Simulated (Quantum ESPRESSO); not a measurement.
# Angle-resolved view of monolayer GaS, part 5 of 8

How far below the vacuum do the levels of monolayer GaS lie, and where along the normal do they sit?

Quantum ESPRESSO 7.5; DFT, PBEsol, plane waves, ultrasoft GBRV pseudopotentials, scalar-relativistic (the session's first sound run).

So far. Step 2 (The crystal that the slab is cut from: self-consistent …): At this level the gap is 1.47 eV on the k-mesh of the self-consistent run, which can miss the band edges.

### Step 6. Self-consistent run

The self-consistent run comes first.

Input file scf.in:

```
&control
  calculation = 'scf'
  prefix = 'pes'
  outdir = './tmp'
  pseudo_dir = './pp'
  tprnfor = .true.
/
&system
  ibrav = 0
  nat = 4
  ntyp = 2
  ecutwfc = 40.0
  ecutrho = 200.0
  occupations = 'smearing'
  nbnd = 33
  smearing = 'fd'
  degauss = 0.00147
/
&electrons
  conv_thr = 2.4e-08
  mixing_beta = 0.3
  electron_maxstep = 120
  mixing_mode = 'local-TF'
/
ATOMIC_SPECIES
S 32.0600 s_pbesol_v1.4.uspp.F.UPF
Ga 69.7230 ga_pbesol_v1.4.uspp.F.UPF
CELL_PARAMETERS angstrom
 3.584999900 0.000000000 0.000000000
 -1.792499950 3.104699540 0.000000000
 0.000000000 0.000000000 19.650001070
ATOMIC_POSITIONS crystal
S 0.666666670 0.333333330 0.616359100
Ga 0.333333330 0.666666670 0.561676100
Ga 0.333333330 0.666666670 0.438323900
S 0.666666670 0.333333330 0.383640900
K_POINTS automatic
12 12 1 0 0 0
```

Run with:

```console
OMP_NUM_THREADS=1 mpirun -n 4 pw.x -nk 4 -in scf.in > scf.out
```

Log:

```text
[banner, memory and clock lines left out]
Program PWSCF v.7.5 starts

          URL

     Message from routine setup:
     using ibrav=0 with symmetry is DISCOURAGED, use correct ibrav instead

     G-vector sticks info

     bravais-lattice index     =            0
     lattice parameter (alat)  =       6.7747  a.u.
     unit-cell volume          =    1475.9373 (a.u.)^3
     number of atoms/cell      =            4
     number of atomic types    =            2
     number of electrons       =        50.00
     number of Kohn-Sham states=           33
     kinetic-energy cutoff     =      40.0000  Ry
     charge density cutoff     =     200.0000  Ry
     scf convergence threshold =      2.4E-08
     mixing beta               =       0.3000
     number of iterations used =            8  local-TF  mixing
     Exchange-correlation= SLA  PW   PSX  PSC
                           (   1   4  10   8   0   0   0)

     celldm(1)=   6.774668  celldm(2)=   0.000000  celldm(3)=   0.000000
     celldm(4)=   0.000000  celldm(5)=   0.000000  celldm(6)=   0.000000

     crystal axes: (cart. coord. in units of alat)
               a(1) = (   1.000000   0.000000   0.000000 )
               a(2) = (  -0.500000   0.866025   0.000000 )
               a(3) = (   0.000000   0.000000   5.481172 )

     reciprocal axes: (cart. coord. in units 2 pi/alat)
               b(1) = (  1.000000  0.577351 -0.000000 )
               b(2) = (  0.000000  1.154701  0.000000 )
               b(3) = (  0.000000 -0.000000  0.182443 )

     PseudoPot. # 1 for S  read from file:
     ./pp/s_pbesol_v1.4.uspp.F.UPF
     Pseudo is Ultrasoft + core correction, Zval =  6.0
     Generated by new atomic code, or converted to UPF format
     Using radial grid of  907 points,  6 beta functions with:
                l(1) =   0
                l(2) =   0
                l(3) =   1
                l(4) =   1
                l(5) =   2
                l(6) =   2
     Q(r) pseudized with  8 coefficients,  rinner =    1.300   1.300   1.300
                                                       1.300   1.300

     PseudoPot. # 2 for Ga read from file:
     ./pp/ga_pbesol_v1.4.uspp.F.UPF
     Pseudo is Ultrasoft + core correction, Zval = 19.0
     Generated by new atomic code, or converted to UPF format
     Using radial grid of  871 points,  6 beta functions with:
                l(1) =   0
                l(2) =   0
                l(3) =   1
                l(4) =   1
                l(5) =   2
                l(6) =   2
     Q(r) pseudized with  8 coefficients,  rinner =    1.250   1.250   1.250
                                                       1.250   1.250

     atomic species   valence    mass     pseudopotential
     S                 6.00    32.06000     S ( 1.00)
     Ga               19.00    69.72300     Ga( 1.00)

     12 Sym. Ops. (no inversion) found

   Cartesian axes

     site n.     atom                  positions (alat units)
         1        S      tau(   1) = (   0.5000000   0.2886750   3.3783702  )
         2        Ga     tau(   2) = (  -0.0000000   0.5773500   3.0786433  )
         3        Ga     tau(   3) = (  -0.0000000   0.5773500   2.4025287  )
         4        S      tau(   4) = (   0.5000000   0.2886750   2.1028018  )

     number of k points=    19  Fermi-Dirac smearing, width (Ry)=  0.0015
                       cart. coord. in units 2pi/alat
        k(    1) = (   0.0000000   0.0000000   0.0000000), wk =   0.0138889
        k(    2) = (   0.0000000   0.0962251   0.0000000), wk =   0.0833333
        k(    3) = (   0.0000000   0.1924502   0.0000000), wk =   0.0833333
        k(    4) = (   0.0000000   0.2886753   0.0000000), wk =   0.0833333
        k(    5) = (   0.0000000   0.3849004   0.0000000), wk =   0.0833333
        k(    6) = (   0.0000000   0.4811254   0.0000000), wk =   0.0833333
        k(    7) = (   0.0000000  -0.5773505   0.0000000), wk =   0.0416667
        k(    8) = (   0.0833333   0.1443376   0.0000000), wk =   0.0833333
        k(    9) = (   0.0833333   0.2405627   0.0000000), wk =   0.1666667
        k(   10) = (   0.0833333   0.3367878   0.0000000), wk =   0.1666667
        k(   11) = (   0.0833333   0.4330129   0.0000000), wk =   0.1666667
        k(   12) = (   0.0833333   0.5292380   0.0000000), wk =   0.1666667
        k(   13) = (   0.1666667   0.2886753   0.0000000), wk =   0.0833333
        k(   14) = (   0.1666667   0.3849004   0.0000000), wk =   0.1666667
        k(   15) = (   0.1666667   0.4811254   0.0000000), wk =   0.1666667
        k(   16) = (   0.1666667   0.5773505   0.0000000), wk =   0.0833333
        k(   17) = (   0.2500000   0.4330129   0.0000000), wk =   0.0833333
        k(   18) = (   0.2500000   0.5292380   0.0000000), wk =   0.1666667
        k(   19) = (   0.3333333   0.5773505   0.0000000), wk =   0.0277778

     Dense  grid:    70463 G-vectors     FFT dimensions: (  32,  32, 180)

     Smooth grid:    50603 G-vectors     FFT dimensions: (  27,  27, 150)

     Initial potential from superposition of free atoms

     starting charge      47.9999, renormalised to      50.0000

     negative rho (up, down):  2.330E-03 0.000E+00
     Starting wfcs are   32 randomized atomic wfcs +    1 random wfcs

     per-process dynamical memory:    69.1 Mb

     Self-consistent Calculation

     iteration #  1     ecut=    40.00 Ry     beta= 0.30
     Davidson diagonalization with overlap
     ethr =  1.00E-02,  avg # of iterations =  8.1

     negative rho (up, down):  3.766E-03 0.000E+00

     total energy              =    -878.53735593 Ry
     estimated scf accuracy    <       9.53413269 Ry

     iteration #  2     ecut=    40.00 Ry     beta= 0.30
     Davidson diagonalization with overlap
     ethr =  1.00E-02,  avg # of iterations =  1.5

     negative rho (up, down):  7.520E-03 0.000E+00

     total energy              =    -877.90270394 Ry
     estimated scf accuracy    <       2.72967100 Ry

     iteration #  3     ecut=    40.00 Ry     beta= 0.30
     Davidson diagonalization with overlap
     ethr =  5.46E-03,  avg # of iterations =  2.0

     negative rho (up, down):  1.565E-02 0.000E+00

     total energy              =    -878.11189153 Ry
     estimated scf accuracy    <       0.28768469 Ry

     iteration #  4     ecut=    40.00 Ry     beta= 0.30
     Davidson diagonalization with overlap
     ethr =  5.75E-04,  avg # of iterations =  4.3

     negative rho (up, down):  2.114E-02 0.000E+00

     total energy              =    -878.15437402 Ry
     estimated scf accuracy    <       0.14199290 Ry

     iteration #  5     ecut=    40.00 Ry     beta= 0.30
[...]
total energy              =    -878.19729465 Ry
     estimated scf accuracy    <       0.00491093 Ry

     iteration #  8     ecut=    40.00 Ry     beta= 0.30
     Davidson diagonalization with overlap
     ethr =  9.82E-06,  avg # of iterations =  3.6

     negative rho (up, down):  1.461E-02 0.000E+00

     total energy              =    -878.19460628 Ry
     estimated scf accuracy    <       0.00360392 Ry

     iteration #  9     ecut=    40.00 Ry     beta= 0.30
     Davidson diagonalization with overlap
     ethr =  7.21E-06,  avg # of iterations =  7.7

     negative rho (up, down):  9.657E-03 0.000E+00

     total energy              =    -878.19529112 Ry
     estimated scf accuracy    <       0.00054201 Ry

     iteration # 10     ecut=    40.00 Ry     beta= 0.30
     Davidson diagonalization with overlap
     ethr =  1.08E-06,  avg # of iterations =  8.6

     negative rho (up, down):  2.797E-03 0.000E+00

     total energy              =    -878.19445686 Ry
     estimated scf accuracy    <       0.00218516 Ry

     iteration # 11     ecut=    40.00 Ry     beta= 0.30
     Davidson diagonalization with overlap
     ethr =  1.08E-06,  avg # of iterations =  9.6

     negative rho (up, down):  1.490E-03 0.000E+00

     total energy              =    -878.19519620 Ry
     estimated scf accuracy    <       0.00046021 Ry

     iteration # 12     ecut=    40.00 Ry     beta= 0.30
     Davidson diagonalization with overlap
     ethr =  9.20E-07,  avg # of iterations =  8.9

     negative rho (up, down):  4.594E-04 0.000E+00

     total energy              =    -878.19520613 Ry
     estimated scf accuracy    <       0.00004519 Ry

     iteration # 13     ecut=    40.00 Ry     beta= 0.30
     Davidson diagonalization with overlap
     ethr =  9.04E-08,  avg # of iterations =  7.8

     negative rho (up, down):  3.786E-04 0.000E+00

     total energy              =    -878.19522144 Ry
     estimated scf accuracy    <       0.00000687 Ry

     iteration # 14     ecut=    40.00 Ry     beta= 0.30
     Davidson diagonalization with overlap
     ethr =  1.37E-08,  avg # of iterations =  3.9

     negative rho (up, down):  3.509E-04 0.000E+00

     total energy              =    -878.19522282 Ry
     estimated scf accuracy    <       0.00000067 Ry

     iteration # 15     ecut=    40.00 Ry     beta= 0.30
     Davidson diagonalization with overlap
     ethr =  1.35E-09,  avg # of iterations =  3.8

     negative rho (up, down):  3.498E-04 0.000E+00

     total energy              =    -878.19522280 Ry
     estimated scf accuracy    <       0.00000101 Ry

     iteration # 16     ecut=    40.00 Ry     beta= 0.30
     Davidson diagonalization with overlap
     ethr =  1.35E-09,  avg # of iterations =  2.0

     negative rho (up, down):  3.448E-04 0.000E+00

     total energy              =    -878.19522310 Ry
     estimated scf accuracy    <       0.00000004 Ry

     iteration # 17     ecut=    40.00 Ry     beta= 0.30
     Davidson diagonalization with overlap
     ethr =  7.29E-11,  avg # of iterations =  2.1

     negative rho (up, down):  3.390E-04 0.000E+00

     End of self-consistent calculation

          k = 0.0000 0.0000 0.0000 (  6279 PWs)   bands (ev):

   -94.7486 -94.7486 -94.7471 -94.7471 -94.7138 -94.6973 -15.5933 -15.4337
   -15.4337 -15.3670 -15.3670 -15.3456 -15.3456 -15.3146 -15.1864 -15.1864
   -14.7893 -14.4279  -7.4349  -4.6443  -2.2297  -2.2297  -2.1235  -2.1235
    -1.4360   1.2093   2.1936   3.9348   3.9348   4.4660   4.5547   5.1631
     5.5114

          k = 0.0000 0.0962 0.0000 (  6261 PWs)   bands (ev):

   -94.7486 -94.7486 -94.7471 -94.7471 -94.7138 -94.6972 -15.5979 -15.4590
   -15.4318 -15.4294 -15.3625 -15.3477 -15.3432 -15.2689 -15.1869 -15.1782
   -14.6861 -14.3478  -7.3819  -4.6370  -2.7545  -2.6192  -2.3462  -2.2260
    -1.3638   1.6301   2.5845   3.5987   4.0791   4.5821   4.5866   5.0083
     5.6059

          k = 0.0000 0.1925 0.0000 (  6270 PWs)   bands (ev):

   -94.7487 -94.7486 -94.7474 -94.7472 -94.7138 -94.6971 -15.6189 -15.5062
   -15.4957 -15.4274 -15.3538 -15.3501 -15.3355 -15.2431 -15.1882 -15.1493
   -14.4138 -14.1182  -7.2583  -4.7651  -3.7522  -3.4418  -2.6362  -2.4843
    -1.3276   2.2006   2.4440   3.8614   4.3861   4.4065   4.8742   5.1021
     5.8298

          k = 0.0000 0.2887 0.0000 (  6306 PWs)   bands (ev):

   -94.7488 -94.7487 -94.7476 -94.7473 -94.7139 -94.6972 -15.6578 -15.5691
   -15.5098 -15.4239 -15.3622 -15.3332 -15.3225 -15.2409 -15.1899 -15.1145
   -14.0261 -13.7728  -7.2176  -5.4725  -4.6156  -3.6765  -2.9825  -2.7969
    -1.4362   1.7587   2.1951   4.1651   4.2217   4.6059   5.3735   5.3902
     6.2702

          k = 0.0000 0.3849 0.0000 (  6308 PWs)   bands (ev):

[...]
6.8550

          k = 0.0000 0.4811 0.0000 (  6334 PWs)   bands (ev):

[...]
7.4846

          k = 0.0000-0.5774 0.0000 (  6350 PWs)   bands (ev):

[...]
7.7031

          k = 0.0833 0.1443 0.0000 (  6273 PWs)   bands (ev):

[...]
5.7713

          k = 0.0833 0.2406 0.0000 (  6293 PWs)   bands (ev):

[...]
5.7549

          k = 0.0833 0.3368 0.0000 (  6301 PWs)   bands (ev):

[...]
6.6769

          k = 0.0833 0.4330 0.0000 (  6309 PWs)   bands (ev):

[...]
6.8468

          k = 0.0833 0.5292 0.0000 (  6330 PWs)   bands (ev):

[...]
7.4573

          k = 0.1667 0.2887 0.0000 (  6297 PWs)   bands (ev):

[...]
6.0124

          k = 0.1667 0.3849 0.0000 (  6297 PWs)   bands (ev):

[...]
6.6473

          k = 0.1667 0.4811 0.0000 (  6303 PWs)   bands (ev):

[...]
7.0806

          k = 0.1667 0.5774 0.0000 (  6334 PWs)   bands (ev):

[...]
8.0746

          k = 0.2500 0.4330 0.0000 (  6297 PWs)   bands (ev):

[...]
6.8443

          k = 0.2500 0.5292 0.0000 (  6317 PWs)   bands (ev):

   -94.7490 -94.7488 -94.7477 -94.7475 -94.7140 -94.6972 -15.7249 -15.6528
   -15.5059 -15.4415 -15.3569 -15.3127 -15.3081 -15.2306 -15.2072 -15.0625
   -12.8307 -12.7071  -8.0423  -7.1527  -5.3667  -4.9329  -3.8240  -2.9795
    -2.5706   1.4870   2.5417   3.6095   4.5402   5.3464   6.1897   7.2344
     7.4170

          k = 0.3333 0.5774 0.0000 (  6333 PWs)   bands (ev):

   -94.7490 -94.7489 -94.7477 -94.7477 -94.7140 -94.6971 -15.7259 -15.6553
   -15.5053 -15.4446 -15.3519 -15.3174 -15.3080 -15.2244 -15.2131 -15.0611
   -12.7458 -12.6332  -8.0498  -7.1546  -5.6249  -5.2041  -3.6001  -2.9253
    -2.7413   1.3215   2.6319   3.6575   4.4421   5.9563   6.7918   7.3664
     7.3843

     the Fermi energy is     0.2102 ev

!    total energy              =    -878.19522307 Ry
     estimated scf accuracy    <       0.00000001 Ry
     smearing contrib. (-TS)   =       0.00000000 Ry
     internal energy E=F+TS    =    -878.19522307 Ry

     The total energy is F=E-TS. E is the sum of the following terms:
     one-electron contribution =   -3282.64646589 Ry
     hartree contribution      =    1643.48311415 Ry
     xc contribution           =    -112.72781167 Ry
     ewald contribution        =     873.69594034 Ry

     convergence has been achieved in  17 iterations

     negative rho (up, down):  3.390E-04 0.000E+00

     Forces acting on atoms (cartesian axes, Ry/au):

     atom    1 type  1   force =    -0.00000000   -0.00000000    0.00212094
     atom    2 type  2   force =     0.00000000    0.00000000    0.00116185
     atom    3 type  2   force =     0.00000000    0.00000000   -0.00116185
     atom    4 type  1   force =    -0.00000000   -0.00000000   -0.00212094

     Total force =     0.003420     Total SCF correction =     0.000686
     SCF correction compared to forces is large: reduce conv_thr to get better values

     XML data file, charge density, pseudopotentials, collected wavefunctions

                                        0.00s GPU  (     451 calls)
```

It took 30 s on 4 MPI ranks of Intel Xeon 6975P-C (Granite Rapids), shared host; 2 min of CPU time.

Numbers from this step:

| Property | Result |
| --- | --- |
| free energy | -11948.4547 eV |
| Fermi energy | 0.2102 eV |
| gap on the k-mesh | 2.404 eV |

### Step 7. Planar potential and vacuum level

pp.x writes the bare plus Hartree potential and average.x takes its planar mean, whose flat part in the vacuum is the vacuum level.

Input file pp.in:

```
&inputpp
  prefix = 'pes'
  outdir = './tmp'
  filplot = 'v.dat'
  plot_num = 11
/
```

Input file average.in:

```
1
v.dat
1.0
400
3
3.779
```

Run with:

```console
OMP_NUM_THREADS=1 pp.x -in pp.in > pp.out
OMP_NUM_THREADS=1 average.x < average.in > average.out
```

Log:

```text
[banner, memory and clock lines left out]
Program POST-PROC v.7.5 starts

          URL

     ./tmp/pes.save/

     IMPORTANT: XC functional enforced from input :
     Exchange-correlation= PBESOL
                           (   1   4  10   8   0   0   0)
     Any further DFT definition will be discarded
     Please, verify this is what you really want

     G-vector sticks info

     negative rho (up, down):  3.390E-04 0.000E+00

     Calling punch_plot, plot_num =  11
     Writing data to file  v.dat
     Message from routine chdens:
     namelist plot not found or invalid, exiting
```

The job ended after 3.1 s (1 MPI rank).

This step gave:

```
ionisation potential, upper face                                    : 6.222 eV
upper vacuum level less the lowest empty level (Kohn–Sham affinity) : 3.818 eV
ionisation potential, lower face                                    : 6.222 eV
```

From the valence-band maximum. The planar mean, electrostatic potential by z:

z (Å), planar mean, electrostatic potential (eV) and a bar from the least value:
```
      0.0        6.2 ##############################
      0.5        6.2 ##############################
      1.0        6.2 ##############################
      1.5        6.2 ##############################
      2.0        6.2 ##############################
      2.5        6.2 ##############################
      3.0        6.2 ##############################
      3.5        6.2 ##############################
      4.0        6.2 ##############################
      4.5        6.2 ##############################
      5.0        6.2 ##############################
      5.5        6.1 ##############################
      6.0        5.9 #############################
      6.5        4.6 ###########################
      7.0       -1.4 #################
      7.5      -10.3 #
      8.0       -9.1 ###
      8.5       -8.6 ####
      9.0       -5.0 ##########
      9.5        1.7 ######################
     10.0        2.5 #######################
     10.5       -2.8 ##############
     11.0       -8.3 ####
     11.5       -8.5 ####
     12.0      -10.8 
     12.5       -4.7 ###########
     13.0        3.6 #########################
     13.5        5.7 #############################
     14.0        6.1 ##############################
     14.5        6.2 ##############################
     15.0        6.2 ##############################
     15.5        6.2 ##############################
     16.0        6.2 ##############################
     16.5        6.2 ##############################
     17.0        6.2 ##############################
     17.5        6.2 ##############################
     18.0        6.2 ##############################
     18.5        6.2 ##############################
     19.0        6.2 ##############################
     19.5        6.2 ##############################
```

[end of part 5 of 8]

[Logs are printed without paths, hosts, clocks, repeated set-up lines and the standing remarks that a program may print on its own settings, such as how far it seeks lower states.]

[Hosts, paths, dates, database ids (printed as entryN), source tags and the programs' standing remarks are cut or masked in the printed files.]

[Maps of the electrostatic potential energy from the unnamed code leave out the sawtooth potential of an applied field or a dipole correction, so their vacuum need not be flat; work functions include it.]
